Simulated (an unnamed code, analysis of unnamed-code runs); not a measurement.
**How often does O try the jump in SnO2 (P4_2/mnm)?**

Aim: the prefactor of a hop in SnO2 (P4_2/mnm) (V_O hop (2.6 Å), charge 0) from the modes of the moving atom at the start and at the top of a path found beforehand. Model: a cell of 72 host atoms with 1 O taken out.

Main program and level: unnamed code; plane-wave PAW DFT, PBEsol; finite-difference force constants of the moving atom alone.

**1. The structure**

The cell holds 71 atoms: 24 Sn and 47 O. Cell: a = 9.537 Å, b = 9.537 Å, c = 9.637 Å, α = 90.0°, β = 90.0°, γ = 90.0°. It derives from SnO2 (space group P4_2/mnm). Nearest the centre at fractional (0.500, 0.500, 0.500): O44 at 1.31 Å, Sn61 at 1.59 Å, Sn67 at 1.60 Å, O64 at 2.61 Å, O12 at 2.62 Å, O18 at 2.62 Å, O70 at 2.62 Å, Sn25 at 3.37 Å.

The cell's shortest repeat is 9.5 Å.

**2. Vibrations of the moving atom at the start point**

Harmonic transition-state theory takes the prefactor from the modes at the minimum and at the top. Only the moving atom is displaced, by 0.02 Å, which takes six displaced runs and a reference; the host's atoms are held.

The input, q0.start.modes/input.yaml:

```yaml
crystal:
  lattice:
    - [9.53680188, 0.0, 0.0]
    - [0.0, 9.53680188, 0.0]
    - [0.0, 0.0, 9.63728464]
  atoms:
    - { symbol: Sn, position: [0.24959132, 0.24978803, 0.16703877] }
    - { symbol: Sn, position: [0.0002082, -0.00035005, 0.00041744] }
    - { symbol: O, position: [0.09639152, 0.40267845, 0.16647703] }
    - { symbol: O, position: [0.40233168, 0.09612517, 0.16805262] }
    - { symbol: O, position: [0.15333998, 0.15235888, 0.00034771] }
    - { symbol: O, position: [0.34769009, 0.34576261, 0.00074767] }
    - { symbol: Sn, position: [0.24848871, 0.24749241, 0.50048464] }
    - { symbol: Sn, position: [-0.00017099, -0.00010093, 0.33335212] }
    - { symbol: O, position: [0.09598929, 0.40157816, 0.50039579] }
    - { symbol: O, position: [0.40256939, 0.09543024, 0.50045797] }
    - { symbol: O, position: [0.15261193, 0.15192511, 0.33340566] }
    - { symbol: O, position: [0.34400908, 0.34772214, 0.3353306] }
    - { symbol: Sn, position: [0.24978075, 0.25012087, 0.83407476] }
    - { symbol: Sn, position: [3.976e-05, -6.176e-05, 0.66746757] }
    - { symbol: O, position: [0.09640376, 0.40279519, 0.83445682] }
    - { symbol: O, position: [0.40289745, 0.09685914, 0.83285341] }
    - { symbol: O, position: [0.15283948, 0.15197053, 0.66762813] }
    - { symbol: O, position: [0.34383073, 0.3485727, 0.66561601] }
    - { symbol: Sn, position: [0.25038325, 0.74960531, 0.16637368] }
    - { symbol: Sn, position: [-0.00085749, 0.5003863, 0.00042006] }
    - { symbol: O, position: [0.0974653, 0.90250044, 0.16769235] }
    - { symbol: O, position: [0.40319783, 0.597576, 0.16549486] }
    - { symbol: O, position: [0.15216856, 0.65325259, 0.00044549] }
    - { symbol: O, position: [0.3466338, 0.84760348, 0.00033044] }
    - { symbol: Sn, position: [0.24978182, 0.75007405, 0.50037019] }
    - { symbol: Sn, position: [-0.00012422, 0.49867154, 0.33369374] }
    - { symbol: O, position: [0.09777828, 0.90208226, 0.50040037] }
    - { symbol: O, position: [0.15698613, 0.64905991, 0.33414755] }
    - { symbol: O, position: [0.35153863, 0.84222597, 0.33452065] }
    - { symbol: Sn, position: [0.25028253, 0.74936161, 0.83439883] }
    - { symbol: Sn, position: [-0.00013176, 0.4985267, 0.66706833] }
    - { symbol: O, position: [0.097429, 0.9023983, 0.83314802] }
    - { symbol: O, position: [0.40233081, 0.59648881, 0.83531372] }
    - { symbol: O, position: [0.15761754, 0.6483469, 0.66625169] }
    - { symbol: O, position: [0.35084512, 0.8427693, 0.66661315] }
    - { symbol: Sn, position: [0.74935572, 0.25059132, 0.16715858] }
    - { symbol: Sn, position: [0.49946164, 0.00068024, 0.00039108] }
    - { symbol: O, position: [0.59573413, 0.40425692, 0.16989763] }
    - { symbol: O, position: [0.90294471, 0.09693855, 0.16661005] }
    - { symbol: O, position: [0.6513953, 0.15497706, 0.000484] }
    - { symbol: O, position: [0.84488884, 0.34841577, 0.00037633] }
    - { symbol: Sn, position: [0.75100421, 0.24886676, 0.50042381] }
    - { symbol: Sn, position: [0.50130079, 1.086e-05, 0.33374943] }
    - { symbol: O, position: [0.59715199, 0.40281085, 0.50044783] }
    - { symbol: O, position: [0.90374131, 0.09605579, 0.50044318] }
    - { symbol: O, position: [0.65362171, 0.15269726, 0.33346249] }
    - { symbol: O, position: [0.84697924, 0.34642862, 0.333634] }
    - { symbol: Sn, position: [0.74935892, 0.25037624, 0.83372101] }
    - { symbol: Sn, position: [0.50116129, -5.032e-05, 0.66712104] }
    - { symbol: O, position: [0.59576678, 0.40404177, 0.83116617] }
    - { symbol: O, position: [0.90292281, 0.09682062, 0.83418764] }
    - { symbol: O, position: [0.65332667, 0.1529498, 0.66721332] }
    - { symbol: O, position: [0.84715557, 0.34620378, 0.66741143] }
    - { symbol: Sn, position: [0.74973872, 0.7501029, 0.16673117] }
    - { symbol: Sn, position: [0.50113315, 0.49870802, 0.00050778] }
    - { symbol: O, position: [0.59708461, 0.90348521, 0.16637482] }
    - { symbol: O, position: [0.90290988, 0.59688348, 0.16795234] }
    - { symbol: O, position: [0.65401191, 0.65225849, 5.858e-05] }
    - { symbol: O, position: [0.84752852, 0.84649779, 0.00044234] }
    - { symbol: Sn, position: [0.75236955, 0.75136398, 0.50030873] }
    - { symbol: Sn, position: [0.49756569, 0.50206939, 0.33551958] }
    - { symbol: O, position: [0.59828812, 0.90388307, 0.5004346] }
    - { symbol: O, position: [0.90437147, 0.59720403, 0.5003808] }
    - { symbol: O, position: [0.65136097, 0.65606717, 0.33517811] }
    - { symbol: O, position: [0.84797017, 0.84697344, 0.33317932] }
    - { symbol: Sn, position: [0.75004808, 0.7502615, 0.8337695] }
    - { symbol: Sn, position: [0.49815512, 0.50195689, 0.66557491] }
    - { symbol: O, position: [0.59720846, 0.90349115, 0.83430291] }
    - { symbol: O, position: [0.9036915, 0.59748411, 0.83276323] }
    - { symbol: O, position: [0.65201114, 0.65586853, 0.66547547] }
    - { symbol: O, position: [0.84798127, 0.84714284, 0.66740885] }
  symmetry: { detect: false }
basis:
  ecutwfc: 420
  xc_grid: 2
hamiltonian:
  xc: pbesol
kpoints:
  mp_grid: { grid: [1, 1, 1], shift: [0.25, 0.25, 0.25] }
scf:
  occupations: { method: fixed }
  max_iter: 120
phonons:
  supercell: [1, 1, 1]
  displaced_sites: [43]
  amplitude: 0.02
```

Command:

```bash
$ dft run input.yaml --threads 4 --pin off --max-ram 14131MiB --backend cpu --events-out ev --progress --plain --runs-dir out
```

Numbers of over 12 decimals in the logs are rounded to 6 here.

The program printed:

```text
[... repeated set-up lines and file paths are left out, and long positions are rounded to six places ...]
Engine: dft, aarch64-unknown-linux-gnu
Pseudopotentials: kind: paw
Pseudopotential: Sn, paw, valence charge 14, recommended cutoff 420 eV (normal), Sn.paw
Pseudopotential: O, paw, valence charge 6, recommended cutoff 420 eV (normal), O.paw
Functional definition: PBEsol
  exchange = pbesol_x
  correlation = pbesol_c
Crystal: 71 atoms, lattice volume = 876.517 Å³
Basis set: ecut = 420 eV, 17113 PW (Γ), exchange–correlation on 128×128×144 points (8 copies of the dense FFT grid, shifted against one another)
Bands: 380, of which v1, the nominal top of the filled ones, is band 309 counted from 1 (308 counted from 0)
Symmetry: 1 space group operations
k-points: 1
Non-local potential: Sn, projectors of the file, l = 0: 2, l = 1: 2, l = 2: 2, l = 3: 2
Non-local potential: O, projectors of the file, l = 0: 2, l = 1: 2, l = 2: 1
PAW form: soft (Blöchl's): semilocal exchange-correlation on the pseudo side does not see the compensation charge
PAW frozen core: Sn, regenerated for the run's functional, and the local potential with it (the file was generated under x = pbe(κ = 0.804, μ = 0.219515), c = pbe(β = 0.066725))
PAW frozen core: O, regenerated for the run's functional, and the local potential with it (the file was generated under x = pbe(κ = 0.804, μ = 0.219515), c = pbe(β = 0.066725))
PAW one-centre angular grid: Sn, 590 points (default); XC on 64 Gauss nodes
PAW one-centre angular grid: O, 110 points (default); XC on 64 Gauss nodes
Initial density: superposition of atomic densities (neutral atoms: chi_scale 0, normalization atom), corrected by the library's trained network
Initial wavefunctions: pseudopotential atomic-orbital guess
Functional: x = pbesol(κ = 0.804, μ = 0.123457), c = pbesol(β = 0.046)
SCF iter   1: F=—  HF=-169155.081700 eV  |F-HF|=—  |Δ(HF+E_count)|=         —  Δρ=1.64e-2  dr2=2.01e0  ethr=1.77e-3  ⟨swp⟩=4.0  Hψ=1368  notcnv=0  defer=68
preconditioner: auto → Resta (q_TF=auto, 2.574 Å⁻¹)  ε∞=3.6  [insulator: Δε(μ)=1.477 eV  Ē_g=19.272 eV  n_scr=250 (ndim 8)  ℏωp=31.2 eV  f_vac=0.029  ε∞_Penn≈3.6]
SCF iter   2: F=—  HF=-169154.541810 eV  |F-HF|=—  |Δ(HF+E_count)|=   5.40e-1  Δρ=3.03e-3  dr2=3.70e-2  ethr=3.25e-4  ⟨swp⟩=2.0  Hψ=561  notcnv=0  defer=69
SCF iter   3: F=—  HF=-169154.536941 eV  |F-HF|=—  |Δ(HF+E_count)|=   4.87e-3  Δρ=1.36e-3  dr2=9.64e-3  ethr=5.98e-6  ⟨swp⟩=2.0  Hψ=627  notcnv=0  defer=69
SCF iter   4: F=—  HF=-169154.537124 eV  |F-HF|=—  |Δ(HF+E_count)|=   1.83e-4  Δρ=5.50e-4  dr2=2.07e-3  ethr=1.56e-6  ⟨swp⟩=2.0  Hψ=380  notcnv=0  defer=69
SCF iter   5: F=—  HF=-169154.537088 eV  |F-HF|=—  |Δ(HF+E_count)|=   3.58e-5  Δρ=2.22e-4  dr2=4.23e-4  ethr=3.35e-7  ⟨swp⟩=2.0  Hψ=499  notcnv=0  defer=68
SCF iter   6: F=—  HF=-169154.537060 eV  |F-HF|=—  |Δ(HF+E_count)|=   2.79e-5  Δρ=4.88e-5  dr2=1.71e-5  ethr=6.85e-8  ⟨swp⟩=2.0  Hψ=453  notcnv=0  defer=64
SCF iter   7: F=—  HF=-169154.538119 eV  |F-HF|=—  |Δ(HF+E_count)|=   1.06e-3  Δρ=2.96e-5  dr2=6.59e-6  ethr=2.77e-9  ⟨swp⟩=2.0  Hψ=505  notcnv=0  defer=64
SCF iter   8: F=—  HF=-169154.538119 eV  |F-HF|=—  |Δ(HF+E_count)|=   7.75e-7  Δρ=5.68e-6  dr2=2.90e-7  ethr=1.07e-9  ⟨swp⟩=3.0  Hψ=494  notcnv=0  defer=64
SCF iter   9: F=—  HF=-169154.538119 eV  |F-HF|=—  |Δ(HF+E_count)|=   9.20e-8  Δρ=2.50e-6  dr2=5.37e-8  ethr=4.70e-11  ⟨swp⟩=2.0  Hψ=498  notcnv=0  defer=64
SCF iter  10: F=—  HF=-169154.538119 eV  |F-HF|=—  |Δ(HF+E_count)|=   5.88e-9  Δρ=1.82e-6  dr2=2.61e-8  ethr=8.69e-12  ⟨swp⟩=2.0  Hψ=623  notcnv=0  defer=64
[...]
SCF 1 converged in 12 iterations: F = -169154.538119 eV  dr2 = 2.26e-10
  greatest PAW one-centre occupation: 0.997 electrons in one spin orbital (limit 2), on the Sn atom at site 7 (counted from 0), in its partial waves of l = 2
Initial density: handed on by an earlier stage of this run
Initial wavefunctions: those handed on with the density
[...]
SCF 2 converged in 10 iterations: F = -169154.536182 eV  dr2 = 5.13e-11
[...]
SCF 3 converged in 7 iterations: F = -169154.535915 eV  dr2 = 2.84e-11
[...]
SCF 4 converged in 10 iterations: F = -169154.535870 eV  dr2 = 5.84e-11
[...]
SCF 5 converged in 7 iterations: F = -169154.536226 eV  dr2 = 2.74e-11
[...]
SCF iter   8: F=—  HF=-169154.535319 eV  |F-HF|=—  |Δ(HF+E_count)|=   2.56e-9  Δρ=4.58e-7  dr2=1.62e-9  ethr=1.00e-12  ⟨swp⟩=2.0  Hψ=488  notcnv=0  defer=64
SCF iter   9: F=-169154.535319 eV  HF=-169154.535319 eV  |F-HF|=2.91e-11  |Δ(HF+E_count)|=  1.16e-10  Δρ=9.03e-8  dr2=5.69e-11  ethr=1.00e-12  ⟨swp⟩=4.0  Hψ=1324  notcnv=0
SCF 6 converged in 9 iterations: F = -169154.535319 eV  dr2 = 5.69e-11
iter 1 solved again at ethr=1.31e-9 eV; its pass at ethr=3.10e-3 eV (dr2=8.08e-6 eV) is discarded
SCF iter   1: F=—  HF=-169154.535794 eV  |F-HF|=—  |Δ(HF+E_count)|=         —  Δρ=6.27e-5  dr2=5.31e-6  ethr=1.31e-9  ⟨swp⟩=3.0  Hψ=1372  notcnv=0  defer=64
SCF iter   2: F=—  HF=-169154.535391 eV  |F-HF|=—  |Δ(HF+E_count)|=   4.03e-4  Δρ=3.07e-5  dr2=1.21e-6  ethr=8.60e-10  ⟨swp⟩=2.0  Hψ=497  notcnv=0  defer=64
SCF iter   3: F=—  HF=-169154.535391 eV  |F-HF|=—  |Δ(HF+E_count)|=   1.19e-7  Δρ=1.49e-5  dr2=2.68e-7  ethr=1.95e-10  ⟨swp⟩=2.0  Hψ=493  notcnv=0  defer=64
SCF iter   4: F=—  HF=-169154.535391 eV  |F-HF|=—  |Δ(HF+E_count)|=   5.08e-8  Δρ=1.08e-6  dr2=6.85e-9  ethr=4.34e-11  ⟨swp⟩=2.0  Hψ=493  notcnv=0  defer=64
SCF iter   5: F=—  HF=-169154.535391 eV  |F-HF|=—  |Δ(HF+E_count)|=  1.46e-10  Δρ=6.34e-7  dr2=2.79e-9  ethr=1.11e-12  ⟨swp⟩=2.0  Hψ=500  notcnv=0  defer=64
SCF iter   6: F=—  HF=-169154.535391 eV  |F-HF|=—  |Δ(HF+E_count)|=  3.20e-10  Δρ=1.63e-7  dr2=1.88e-10  ethr=1.00e-12  ⟨swp⟩=2.0  Hψ=428  notcnv=0  defer=64
SCF iter   7: F=-169154.535391 eV  HF=-169154.535391 eV  |F-HF|=1.16e-10  |Δ(HF+E_count)|=  8.73e-11  Δρ=7.23e-8  dr2=3.78e-11  ethr=1.00e-12  ⟨swp⟩=4.0  Hψ=1144  notcnv=0
SCF 7 converged in 7 iterations: F = -169154.535391 eV  dr2 = 3.78e-11
SCF converged after 12 iterations
Free energy (F): -169154.538119 eV
Harris-Foulkes:  -169154.538119 eV  (|F-HF|=2.91e-11)
Internal energy: -169154.538119 eV  (E = F + TS)
E sigma→0 (E₀):  -169154.538119 eV
Fermi energy:    10.009005 eV
--- Per-component energies (eV) ---
  E_band       = -1686.666524
  E_kinetic    = 12775.991839
  E_local      = -34885.040760  (includes V_loc(G=0)·N_el)
  E_nonlocal   = 1617.025310
  E_hartree    = 18030.356530
  E_xc         = -12453.424615
  E_vxc        = -6648.718766  (∫ρ·V_xc dr)
  E_paw        = -104994.626528  (= ΣΔE_a)
  E_vpaw       = -10606.754004  (= ΣTr[D̂ρ^β])
  E_aug_tail   = 0.116289  (compensation charges beyond the density's cutoff)
  E_ewald      = -49253.430869
  E_core_change = 8.494686  (= ΣΔE_core)
  E_smearing   = -0.000000  (= −TS)
  E_closure    = -0.000000  (closes the sum)
  Σ components = -169154.538119   (vs F -169154.538119, Δ=0.00e0)
--- Forces (eV/Å), atoms counted from 1 ---
  atom   1  Sn    -0.00015553     0.00067209    -0.00197375
  atom   2  Sn     0.00228751    -0.00155573    -0.00005104
  [... 9 atoms left out ...]
  atom  12  O      0.00254212     0.00120664    -0.00240140
  [... 5 atoms left out ...]
  atom  18  O     -0.00142718    -0.00378342     0.00180747
  [... 6 atoms left out ...]
  atom  25  Sn    -0.01389582     0.01365413     0.00057128
  [... 16 atoms left out ...]
  atom  42  Sn    -0.01082349     0.00765732     0.00159111
  [... 1 atom left out ...]
  atom  44  O      0.00753170    -0.00976998    -0.00179171
  [... 15 atoms left out ...]
  atom  60  Sn    -0.00387014     0.00229301    -0.00105378
  atom  61  Sn    -0.00235766    -0.00007431     0.00301422
  [... 2 atoms left out ...]
  atom  64  O     -0.00045854     0.00054801    -0.00080060
  [... 2 atoms left out ...]
  atom  67  Sn    -0.00814313     0.00708578    -0.00513019
  [... 2 atoms left out ...]
  atom  70  O      0.00339621    -0.00006482     0.00318475
  [... 1 atom left out ...]
  max |Σ_I F_I| component: 1.34e-6 eV/Å
--- Band table (eV) ---
  k-point 0: bands = ["-11.9276", "-11.8861", "-11.8782", "-11.8618", [... 372 left out ...] "19.5978", "19.6556", "19.7282", "19.7857"]
--- Phonons: 6 displaced members + reference (amplitude 0.02 Å, Σ member SCF iterations 50) ---
  symmetry images taken by strict's conditions (phonons.symmetry_images: auto; settled by no image being taken that strict refuses)
  force constants formed among 1 of 71 sites (O 43); the other 70 at rest. The modes move the named sites alone.
  the frequencies, the zero-point energy and the sums are of the block with the acoustic sum rule laid on its rows. Row sums over every site: 5.2e-5 eV/Å² at the most
  transpose residual: 3.7e-5 eV/Å²
  largest component of a force at the reference: 9.8e-3 eV/Å on a named site, 1.4e-2 eV/Å on a site at rest
  frequencies among the named sites at Γ of the cell (cm⁻¹): 243.40 484.68 541.02
  unstable modes among the named sites: 0
  frequencies as built, with no sum rule (cm⁻¹): 243.40 484.68 541.02
  zero-point energy: 0.078674 eV/cell   skipped modes (ω ≤ 0): 0
  not written: the harmonic force-constant file, the file of eigenvectors (these modes' are written with the force constants), the density of states and the dispersion, which are of every site
```

Elapsed: 3 min, on 4 threads of Arm Neoverse V1, shared host; peak memory 1.9 GiB; 12 min of CPU time.

Read from the output:

| Quantity | Value |
| --- | --- |
| free energy | -169154.5381 eV |
| frequencies of moving atom | 243.4, 484.7, 541.0 cm⁻¹ (negative: imaginary) |

The three modes are 243, 485 and 541 cm⁻¹: all real, a minimum for this atom with the others held.

[end of part 1 of 2]

[Logs are printed without paths, hosts, clocks, repeated set-up lines and the standing remarks that a program may print on its own settings, such as how far it seeks lower states.]

[Hosts, paths, dates, database ids (printed as entryN), source tags and the programs' standing remarks are cut or masked in the printed files.]
